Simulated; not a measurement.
**MgF2 (P4_2/mnm): Be_Mg, q = 0**

How does the lattice of MgF2 (P4_2/mnm) respond to Be_Mg at charge 0, and which states lie at the filling edge? The model is a cell of 72 host atoms with 1 Mg taken out and 1 Be put in.

Calculated with an electronic-structure code; plane-wave PAW DFT, PBEsol; relaxation and single points of a defect supercell.

## 1. Starting point

The cell holds 72 atoms: 23 Mg, 48 F and 1 Be. Cell: a = 9.279 Å, b = 9.279 Å, c = 9.191 Å, α = 90.0°, β = 90.0°, γ = 90.0°. It derives from MgF2 (space group P4_2/mnm). Nearest the centre at fractional (0.500, 0.500, 0.667): Be68 at 0.00 Å, F15 at 1.99 Å, F71 at 1.99 Å, F28 at 2.00 Å, F54 at 2.00 Å, F34 at 2.00 Å, F48 at 2.00 Å, Mg62 at 3.06 Å.

As a file:

```xyz
72
Lattice="9.2787 0.0000 0.0000 0.0000 9.2787 0.0000 0.0000 0.0000 9.1909" Properties=species:S:1:pos:R:3 pbc="T T T"
Mg    2.3197    2.3197    1.5318
Mg    0.0000    0.0000    0.0000
F     3.2315    3.2315    0.0000
F     3.7276    0.9118    1.5318
F     1.4079    1.4079    0.0000
F     0.9118    3.7276    1.5318
Mg    2.3197    2.3197    4.5955
Mg    0.0000    0.0000    3.0636
F     3.2315    3.2315    3.0636
F     3.7276    0.9118    4.5955
F     1.4079    1.4079    3.0636
F     0.9118    3.7276    4.5955
Mg    2.3197    2.3197    7.6591
Mg    0.0000    0.0000    6.1273
F     3.2315    3.2315    6.1273
F     3.7276    0.9118    7.6591
F     1.4079    1.4079    6.1273
F     0.9118    3.7276    7.6591
Mg    2.3197    6.9591    1.5318
Mg    0.0000    4.6394    0.0000
F     3.2315    7.8709    0.0000
F     3.7276    5.5512    1.5318
F     1.4079    6.0472    0.0000
F     0.9118    8.3669    1.5318
Mg    2.3197    6.9591    4.5955
Mg    0.0000    4.6394    3.0636
F     3.2315    7.8709    3.0636
F     3.7276    5.5512    4.5955
F     1.4079    6.0472    3.0636
F     0.9118    8.3669    4.5955
Mg    2.3197    6.9591    7.6591
Mg    0.0000    4.6394    6.1273
F     3.2315    7.8709    6.1273
F     3.7276    5.5512    7.6591
F     1.4079    6.0472    6.1273
F     0.9118    8.3669    7.6591
Mg    6.9591    2.3197    1.5318
Mg    4.6394    0.0000    0.0000
F     7.8709    3.2315    0.0000
F     8.3669    0.9118    1.5318
F     6.0472    1.4079    0.0000
F     5.5512    3.7276    1.5318
Mg    6.9591    2.3197    4.5955
Mg    4.6394    0.0000    3.0636
F     7.8709    3.2315    3.0636
F     8.3669    0.9118    4.5955
F     6.0472    1.4079    3.0636
F     5.5512    3.7276    4.5955
Mg    6.9591    2.3197    7.6591
Mg    4.6394    0.0000    6.1273
F     7.8709    3.2315    6.1273
F     8.3669    0.9118    7.6591
F     6.0472    1.4079    6.1273
F     5.5512    3.7276    7.6591
Mg    6.9591    6.9591    1.5318
Mg    4.6394    4.6394    0.0000
F     7.8709    7.8709    0.0000
F     8.3669    5.5512    1.5318
F     6.0472    6.0472    0.0000
F     5.5512    8.3669    1.5318
Mg    6.9591    6.9591    4.5955
Mg    4.6394    4.6394    3.0636
F     7.8709    7.8709    3.0636
F     8.3669    5.5512    4.5955
F     6.0472    6.0472    3.0636
F     5.5512    8.3669    4.5955
Mg    6.9591    6.9591    7.6591
Be    4.6394    4.6394    6.1273
F     7.8709    7.8709    6.1273
F     8.3669    5.5512    7.6591
F     6.0472    6.0472    6.1273
F     5.5512    8.3669    7.6591
```

Known beforehand: the electronic dielectric constant, (2.03, 2.03, 2.06), and the static one, (5.73, 5.73, 4.84), from a response run on this crystal (DFPT, PBEsol) at that run's own cell.

The cell's shortest repeat is 9.2 Å.

## 2. Relaxation, PBEsol

Each atom starts 0.05 Å or so off its site in a random direction: a symmetric start keeps its symmetry, and would miss off-centre moves and Jahn–Teller distortions. Forces are taken at one point at (¼, ¼, ¼).

Contents of q0.relax/input.yaml:

```yaml
crystal:
  lattice:
    - [4.63936861, 0.0, 0.0]
    - [0.0, 4.63936861, 0.0]
    - [0.0, 0.0, 3.06364118]
  atoms:
    - { symbol: Mg, position: [0.5, 0.5, 0.5] }
    - { symbol: Mg, position: [0.0, 0.0, 0.0] }
    - { symbol: F, position: [0.69653738, 0.69653738, 0.0] }
    - { symbol: F, position: [0.80346262, 0.19653738, 0.5] }
    - { symbol: F, position: [0.30346262, 0.30346262, 0.0] }
    - { symbol: F, position: [0.19653738, 0.80346262, 0.5] }
  supercell: [2, 2, 3]
  defects: [{ substitution: { at: 67, symbol: Be } }]
basis:
  ecutwfc: 420
  xc_grid: 2
hamiltonian:
  xc: pbesol
  pseudopotentials: { kind: paw, paw: { folder: soft_1 }, xc_functional: pbe }
kpoints:
  mp_grid: { grid: [1, 1, 1], shift: [0.25, 0.25, 0.25] }
scf:
  occupations: { method: fixed }
  max_iter: 60
output:
  forces: true
  charged_corrections: { epsilon: [2.03, 2.03, 2.06], static_epsilon: [5.73, 5.73, 4.84] }
relax:
  f_tol: 0.02
  max_steps: 80
  random_displacement: { amplitude: 0.05, seed: 3488 }
checkpoint:
  write: "../q0.relax.run"
  compress: false
  write_wavefunctions: true
  write_every: 100000
```

Started as:

```
$ dft run input.yaml --threads 4 --pin off --max-ram 7536MiB --backend cpu --events-out ev --progress --plain --runs-dir out
```

Numbers of over 12 decimals in the logs are rounded to 6 here.

What it wrote:

```text
[... repeated set-up lines and file paths are left out, and long positions are rounded to six places ...]
Engine: dft, aarch64-unknown-linux-gnu
Pseudopotentials: kind: paw
Pseudopotential: Mg, paw, valence charge 10, recommended cutoff 420 eV (normal), soft_1/Mg.paw
Pseudopotential: F, paw, valence charge 7, recommended cutoff 420 eV (normal), soft_1/F.paw
Pseudopotential: Be, paw, valence charge 2, recommended cutoff 420 eV (normal), soft_1/Be.paw
Functional definition: PBEsol
  exchange = pbesol_x
  correlation = pbesol_c
Crystal: 72 atoms, lattice volume = 791.292 Å³
Basis set: ecut = 420 eV, 15483 PW (Γ), exchange–correlation on 128×128×128 points (8 copies of the dense FFT grid, shifted against one another)
Bands: 356, of which v1, the nominal top of the filled ones, is band 284 counted from 1 (283 counted from 0)
Symmetry: 1 space group operations
k-points: 1
Non-local potential: Mg, projectors of the file, l = 0: 3, l = 1: 2, l = 2: 1
Non-local potential: F, projectors of the file, l = 0: 2, l = 1: 2, l = 2: 1
Non-local potential: Be, projectors of the file, l = 0: 2, l = 1: 2, l = 2: 1
PAW form: soft (Blöchl's): semilocal exchange-correlation on the pseudo side does not see the compensation charge
PAW frozen core: Mg, regenerated for the run's functional, and the local potential with it (the file was generated under x = pbe(κ = 0.804, μ = 0.219515), c = pbe(β = 0.066725))
PAW frozen core: F, regenerated for the run's functional, and the local potential with it (the file was generated under x = pbe(κ = 0.804, μ = 0.219515), c = pbe(β = 0.066725))
PAW frozen core: Be, regenerated for the run's functional, and the local potential with it (the file was generated under x = pbe(κ = 0.804, μ = 0.219515), c = pbe(β = 0.066725))
PAW one-centre angular grid: Mg, 110 points (default); XC on 64 Gauss nodes
PAW one-centre angular grid: F, 110 points (default); XC on 64 Gauss nodes
PAW one-centre angular grid: Be, 110 points (default); XC on 64 Gauss nodes
Initial density: superposition of atomic densities (chi_scale 0.1, normalization cell, long waves kept (reshape's long-wave potential 0.39 eV rms))
Initial wavefunctions: pseudopotential atomic-orbital guess
Functional: x = pbesol(κ = 0.804, μ = 0.123457), c = pbesol(β = 0.046)
SCF iter   1: F=—  HF=-82631.893015 eV  |F-HF|=—  |Δ(HF+E_count)|=         —  Δρ=1.15e-1  dr2=7.39e1  ethr=3.10e-3  ⟨swp⟩=5.0  Hψ=1192  notcnv=0  defer=69
preconditioner: auto → Resta (q_TF=auto, 2.582 Å⁻¹)  ε∞=3.0  [insulator: Δε(μ)=5.079 eV  Ē_g=18.334 eV  n_scr=250 (ndim 8)  ℏωp=25.9 eV  f_vac=0.004  ε∞_Penn≈3.0]
SCF iter   2: F=—  HF=-82609.641087 eV  |F-HF|=—  |Δ(HF+E_count)|=    2.23e1  Δρ=4.77e-2  dr2=1.68e1  ethr=3.10e-3  ⟨swp⟩=3.0  Hψ=647  notcnv=0  defer=68
SCF iter   3: F=—  HF=-82606.114861 eV  |F-HF|=—  |Δ(HF+E_count)|=    3.53e0  Δρ=1.91e-2  dr2=3.04e0  ethr=2.96e-3  ⟨swp⟩=3.0  Hψ=644  notcnv=0  defer=68
SCF iter   4: F=—  HF=-82605.337576 eV  |F-HF|=—  |Δ(HF+E_count)|=   7.77e-1  Δρ=4.47e-3  dr2=1.80e-1  ethr=5.35e-4  ⟨swp⟩=4.0  Hψ=439  notcnv=0  defer=70
SCF iter   5: F=—  HF=-82605.331739 eV  |F-HF|=—  |Δ(HF+E_count)|=   5.84e-3  Δρ=1.69e-3  dr2=1.72e-2  ethr=3.16e-5  ⟨swp⟩=3.0  Hψ=484  notcnv=0  defer=70
SCF iter   6: F=—  HF=-82605.340519 eV  |F-HF|=—  |Δ(HF+E_count)|=   8.78e-3  Δρ=1.18e-3  dr2=6.07e-3  ethr=3.03e-6  ⟨swp⟩=3.0  Hψ=484  notcnv=0  defer=70
SCF iter   7: F=—  HF=-82605.342370 eV  |F-HF|=—  |Δ(HF+E_count)|=   1.85e-3  Δρ=1.46e-4  dr2=1.13e-4  ethr=1.07e-6  ⟨swp⟩=2.0  Hψ=573  notcnv=0  defer=70
SCF iter   8: F=—  HF=-82605.342589 eV  |F-HF|=—  |Δ(HF+E_count)|=   2.19e-4  Δρ=5.60e-5  dr2=1.38e-5  ethr=1.99e-8  ⟨swp⟩=2.0  Hψ=523  notcnv=0  defer=70
SCF iter   9: F=-82605.342589 eV  HF=-82605.342589 eV  |F-HF|=5.91e-8  |Δ(HF+E_count)|=   7.92e-8  Δρ=1.94e-5  dr2=1.86e-6  ethr=1.76e-9  ⟨swp⟩=4.0  Hψ=1028  notcnv=0
SCF 1 converged in 9 iterations: F = -82605.342589 eV  dr2 = 1.86e-6
  greatest PAW one-centre occupation: 1.000 electrons in one spin orbital (limit 2), on the Mg atom at site 0 (counted from 0), in its partial waves of l = 0
relax step   1: F+E_penalty+E_count = -82605.34258877 eV  Δ(F+E_penalty+E_count) = +0.000e0 eV  max|allowed force component| = 1.707e0 eV/Å  Δτ_max = 0.0000 Å  (9 SCF iters, dr2 threshold 1.00e-5 eV, accepted)
[... the SCF cycles and remarks between the steps are left out from here to the last step ...]
relax step   2: F+E_penalty+E_count = -82606.31525850 eV  Δ(F+E_penalty+E_count) = -9.727e-1 eV  max|allowed force component| = 1.052e0 eV/Å  Δτ_max = 0.1059 Å  (5 SCF iters, dr2 threshold 1.00e-4 eV, accepted)
relax step   3: F+E_penalty+E_count = -82606.94117295 eV  Δ(F+E_penalty+E_count) = -6.259e-1 eV  max|allowed force component| = 1.473e-1 eV/Å  Δτ_max = 0.0970 Å  (5 SCF iters, dr2 threshold 6.92e-5 eV, accepted)
relax step   4: F+E_penalty+E_count = -82606.96229940 eV  Δ(F+E_penalty+E_count) = -2.113e-2 eV  max|allowed force component| = 7.123e-2 eV/Å  Δτ_max = 0.0285 Å  (6 SCF iters, dr2 threshold 1.36e-6 eV, accepted)
SCF iter   1: F=—  HF=-82606.963795 eV  |F-HF|=—  |Δ(HF+E_count)|=         —  Δρ=9.71e-4  dr2=4.36e-3  ethr=1.35e-5  ⟨swp⟩=5.0  Hψ=679  notcnv=0  defer=70
SCF iter   2: F=—  HF=-82606.963094 eV  |F-HF|=—  |Δ(HF+E_count)|=   7.01e-4  Δρ=5.16e-4  dr2=1.34e-3  ethr=7.67e-7  ⟨swp⟩=2.0  Hψ=380  notcnv=0  defer=70
SCF iter   3: F=—  HF=-82606.962870 eV  |F-HF|=—  |Δ(HF+E_count)|=   2.24e-4  Δρ=1.72e-4  dr2=1.51e-4  ethr=2.36e-7  ⟨swp⟩=2.0  Hψ=550  notcnv=0  defer=70
SCF iter   4: F=—  HF=-82606.962817 eV  |F-HF|=—  |Δ(HF+E_count)|=   5.33e-5  Δρ=4.20e-5  dr2=9.54e-6  ethr=2.66e-8  ⟨swp⟩=2.0  Hψ=480  notcnv=0  defer=68
SCF iter   5: F=—  HF=-82606.964532 eV  |F-HF|=—  |Δ(HF+E_count)|=   1.71e-3  Δρ=8.15e-6  dr2=4.72e-7  ethr=1.68e-9  ⟨swp⟩=2.0  Hψ=537  notcnv=0  defer=68
SCF iter   6: F=—  HF=-82606.964532 eV  |F-HF|=—  |Δ(HF+E_count)|=   1.27e-7  Δρ=4.75e-6  dr2=1.04e-7  ethr=1.76e-11  ⟨swp⟩=4.0  Hψ=1201  notcnv=0
SCF iter   7: F=-82606.964532 eV  HF=-82606.964532 eV  |F-HF|=1.62e-9  |Δ(HF+E_count)|=   8.37e-9  Δρ=1.59e-6  dr2=1.27e-8  ethr=1.76e-11  ⟨swp⟩=4.0  Hψ=921  notcnv=0
SCF 5 converged in 7 iterations: F = -82606.964532 eV  dr2 = 1.27e-8
relax step   5: F+E_penalty+E_count = -82606.96453174 eV  Δ(F+E_penalty+E_count) = -2.232e-3 eV  max|allowed force component| = 8.447e-3 eV/Å  Δτ_max = 0.0296 Å  (7 SCF iters, accepted)
NSCF: frozen V_eff on 1 k-points
the band table was solved once a step of the walk had ended and its energy, with any forces and stress, was formed, with the checks that follow a solve (1507 applications of the Hamiltonian). They found nothing against the state; [...]
SCF converged after 7 iterations
Free energy (F): -82606.964532 eV
Harris-Foulkes:  -82606.964532 eV  (|F-HF|=1.62e-9)
Internal energy: -82606.964532 eV  (E = F + TS)
E sigma→0 (E₀):  -82606.964532 eV
Fermi energy:    2.131214 eV
--- Per-component energies (eV) ---
  E_band       = -9612.828389
  E_kinetic    = 11185.568910
  E_local      = -64917.532124  (includes V_loc(G=0)·N_el)
  E_nonlocal   = 8694.453672
  E_hartree    = 22720.554604
  E_xc         = -4297.114415
  E_vxc        = -5544.768615  (∫ρ·V_xc dr)
  E_paw        = -16240.850615  (= ΣΔE_a)
  E_vpaw       = -4471.687610  (= ΣTr[D̂ρ^β])
  E_aug_tail   = 0.031688  (compensation charges beyond the density's cutoff)
  E_ewald      = -39755.476865
  E_core_change = 3.400612  (= ΣΔE_core)
  E_smearing   = -0.000000  (= −TS)
  E_closure    = -0.000000  (closes the sum)
  Σ components = -82606.964532   (vs F -82606.964532, Δ=0.00e0)
--- Forces (eV/Å), atoms counted from 1 ---
  atom   1  Mg     0.00032560    -0.00180580     0.00061624
  atom   2  Mg     0.00077018     0.00197985     0.00001216
  [... 12 atoms left out ...]
  atom  15  F     -0.00376280    -0.00259559    -0.00085486
  [... 12 atoms left out ...]
  atom  28  F      0.00596412    -0.00776205     0.00052341
  [... 5 atoms left out ...]
  atom  34  F      0.00427595    -0.00524937    -0.00142394
  atom  35  F     -0.00157248     0.00008583    -0.00062432
  [... 12 atoms left out ...]
  atom  48  F     -0.00196821     0.00421074     0.00254009
  [... 5 atoms left out ...]
  atom  54  F     -0.00165316     0.00229550    -0.00189721
  [... 1 atom left out ...]
  atom  56  Mg    -0.00126547     0.00268395     0.00715432
  [... 5 atoms left out ...]
  atom  62  Mg    -0.00083926     0.00156086    -0.00844672
  [... 5 atoms left out ...]
  atom  68  Be     0.00721206     0.00520856     0.00109693
  [... 2 atoms left out ...]
  atom  71  F     -0.00230660    -0.00054383     0.00026481
  [... 1 atom left out ...]
  max |Σ_I F_I| component: 5.96e-5 eV/Å
--- Band table (eV) ---
  k-point 0: bands = ["-68.5128", "-68.5118", "-68.4341", "-68.4270", [... 348 left out ...] "17.5955", "17.6093", "17.6641", "17.6854"]
--- Relaxed structure (5 steps of the walk, 5 accepted, 0 SCFs on fresh bases) ---
  F+E_penalty+E_count = -82606.96453174 eV   max|allowed force component| = 8.447e-3 eV/Å
  atoms:
    - { symbol: Mg, position: [0.249818, 0.249939, 0.166464] }
    - { symbol: Mg, position: [-2.1975334868154035e-5, 1.3055438873729204e-5, -0.001223] }
    [... 12 atoms left out ...]
    - { symbol: F, position: [0.359701, 0.360038, 0.666480] }
    [... 12 atoms left out ...]
    - { symbol: F, position: [0.407682, 0.592004, 0.519792] }
    [... 5 atoms left out ...]
    - { symbol: F, position: [0.407713, 0.591939, 0.813160] }
    - { symbol: F, position: [0.149292, 0.653049, 0.666497] }
    [... 12 atoms left out ...]
    - { symbol: F, position: [0.591613, 0.407592, 0.519652] }
    [... 5 atoms left out ...]
    - { symbol: F, position: [0.591644, 0.407605, 0.813302] }
    [... 1 atom left out ...]
    - { symbol: Mg, position: [0.500176, 0.500086, -0.006617] }
    [... 5 atoms left out ...]
    - { symbol: Mg, position: [0.500160, 0.500101, 0.339587] }
    [... 5 atoms left out ...]
    - { symbol: Be, position: [0.497546, 0.498049, 0.666465] }
    [... 2 atoms left out ...]
    - { symbol: F, position: [0.641528, 0.641409, 0.666459] }
    [... 1 atom left out ...]
```

Wall time 56 s (4 threads of Arm Neoverse V2, shared host); peak memory 1.8 GiB.

The steps of the relaxation:

```
step  energy less that of the first step (eV)  largest force component (eV/Å)
   1                                   0.0000                          1.7075
   2                                  -0.9727                          1.0523
   3                                  -1.5986                          0.1473
   4                                  -1.6197                          0.0712
   5                                  -1.6219                          0.0084
```

The atoms that moved most (Å, from the sites as typed, ahead of the random displacement, the mean shift of all atoms taken out):

| atom | dx | dy | dz | length |
| --- | --- | --- | --- | --- |
| F34 | 0.055 | -0.060 | -0.184 | 0.201 |
| F28 | 0.055 | -0.060 | 0.184 | 0.201 |
| F54 | -0.062 | 0.053 | -0.182 | 0.200 |
| F48 | -0.062 | 0.053 | 0.182 | 0.200 |
| F15 | 0.105 | 0.108 | 0.000 | 0.151 |
| F71 | -0.095 | -0.097 | 0.000 | 0.136 |
| Mg67 | -0.043 | -0.043 | -0.019 | 0.063 |
| Mg61 | -0.043 | -0.043 | 0.019 | 0.063 |

The largest force component ends at 0.0084 eV/Å, within the tolerance of 0.02 eV/Å. The energy fell by 1.62 eV, counted from the randomly displaced start.

Neighbours of Be68 at the end:

```
atom  distance (Å)
 F34         1.809
 F28         1.809
 F15         1.810
 F48         1.813
 F54         1.813
 F71         1.885
Mg62         3.004
Mg56         3.005
```

(Continued in part 2 of 2.)

[Logs are printed without paths, hosts, clocks, repeated set-up lines and the standing remarks that a program may print on its own settings, such as how far it seeks lower states.]

[Hosts, paths, dates, database ids (printed as entryN), source tags and the programs' standing remarks are cut or masked in the printed files.]

[A defect's name tells the site on which it was built; relaxed atoms can leave that site.]

[For some hosts the program warned that the k-mesh of the response run may be too coarse for force constants and the static dielectric constant; such warnings are not shown here.]
